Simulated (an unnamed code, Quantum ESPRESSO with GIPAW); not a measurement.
# Two fields, one site: δ_iso and P_Q of 35Cl in SrClF

The line of one Cl site of SrClF (atom 3; bound to Sr5; site symmetry 4mm) is simulated from calculated parameters (GIPAW shift with PBEsol, against aqueous Cl-; field gradient by the unnamed code). Under fast MAS the central transition of 35Cl (spin 3/2, |γ|/2π = 4.1765 MHz/T) has its centre of gravity at 24.05 ppm at 11.7 T and at 66.56 ppm at 16.4 T. The cell is the P4/nmm form of a database entry, static and at 0 K.

**Task.** Recover the isotropic shift and the quadrupolar product P_Q. What does that say of C_Q?

1. The centre of gravity is δ_cg = δ_iso − (3/40) F (P_Q/ν0)² × 10⁶, with F = [I(I+1) − 3/4]/[I²(2I−1)²] = 0.3333: a straight line in 1/ν0².

2. ν0 = 48.87 and 68.50 MHz, so 1/ν0² = 4.1879e-04 and 2.1315e-04 MHz⁻².

3. The slope is (24.05 − 66.56) / (4.1879e-04 − 2.1315e-04) = -2.0672e+05 ppm MHz², and the intercept δ_iso = 66.56 − slope × 2.1315e-04 = 110.6 ppm.

4. P_Q = √(−slope / [(3/40) F × 10⁶]) = 2.88 MHz.

5. P_Q = |C_Q|√(1 + η²/3), so |C_Q| lies between 2.49 (η = 1) and 2.88 MHz (η = 0); the axis through the site fixes η = 0. The calculation has |C_Q| = 2.88 MHz, η_Q = 0.00 and δ_iso = 110.6 ppm. Reading the 11.7 T position as the shift would be off by -86.6 ppm.

Wall times in the study that this comes from, which may hold more runs than are used here (PBEsol, SrClF, 6 atoms, k-mesh 4×4×3), on shared hosts:

| program | run | cutoff | hardware | wall time |
| --- | --- | --- | --- | --- |
| unnamed code | SCF and fields at the nuclei | 420 eV | 2 threads of Arm Neoverse V2 | 2.2 s |

Each time is that of one step. Some steps read the files of earlier runs, which need not all be listed here.

[Hosts, paths, dates, database ids (printed as entryN), source tags and the programs' standing remarks are cut or masked in the printed files.]

[This study's Quantum ESPRESSO runs used a patched development version (8.0dev).]
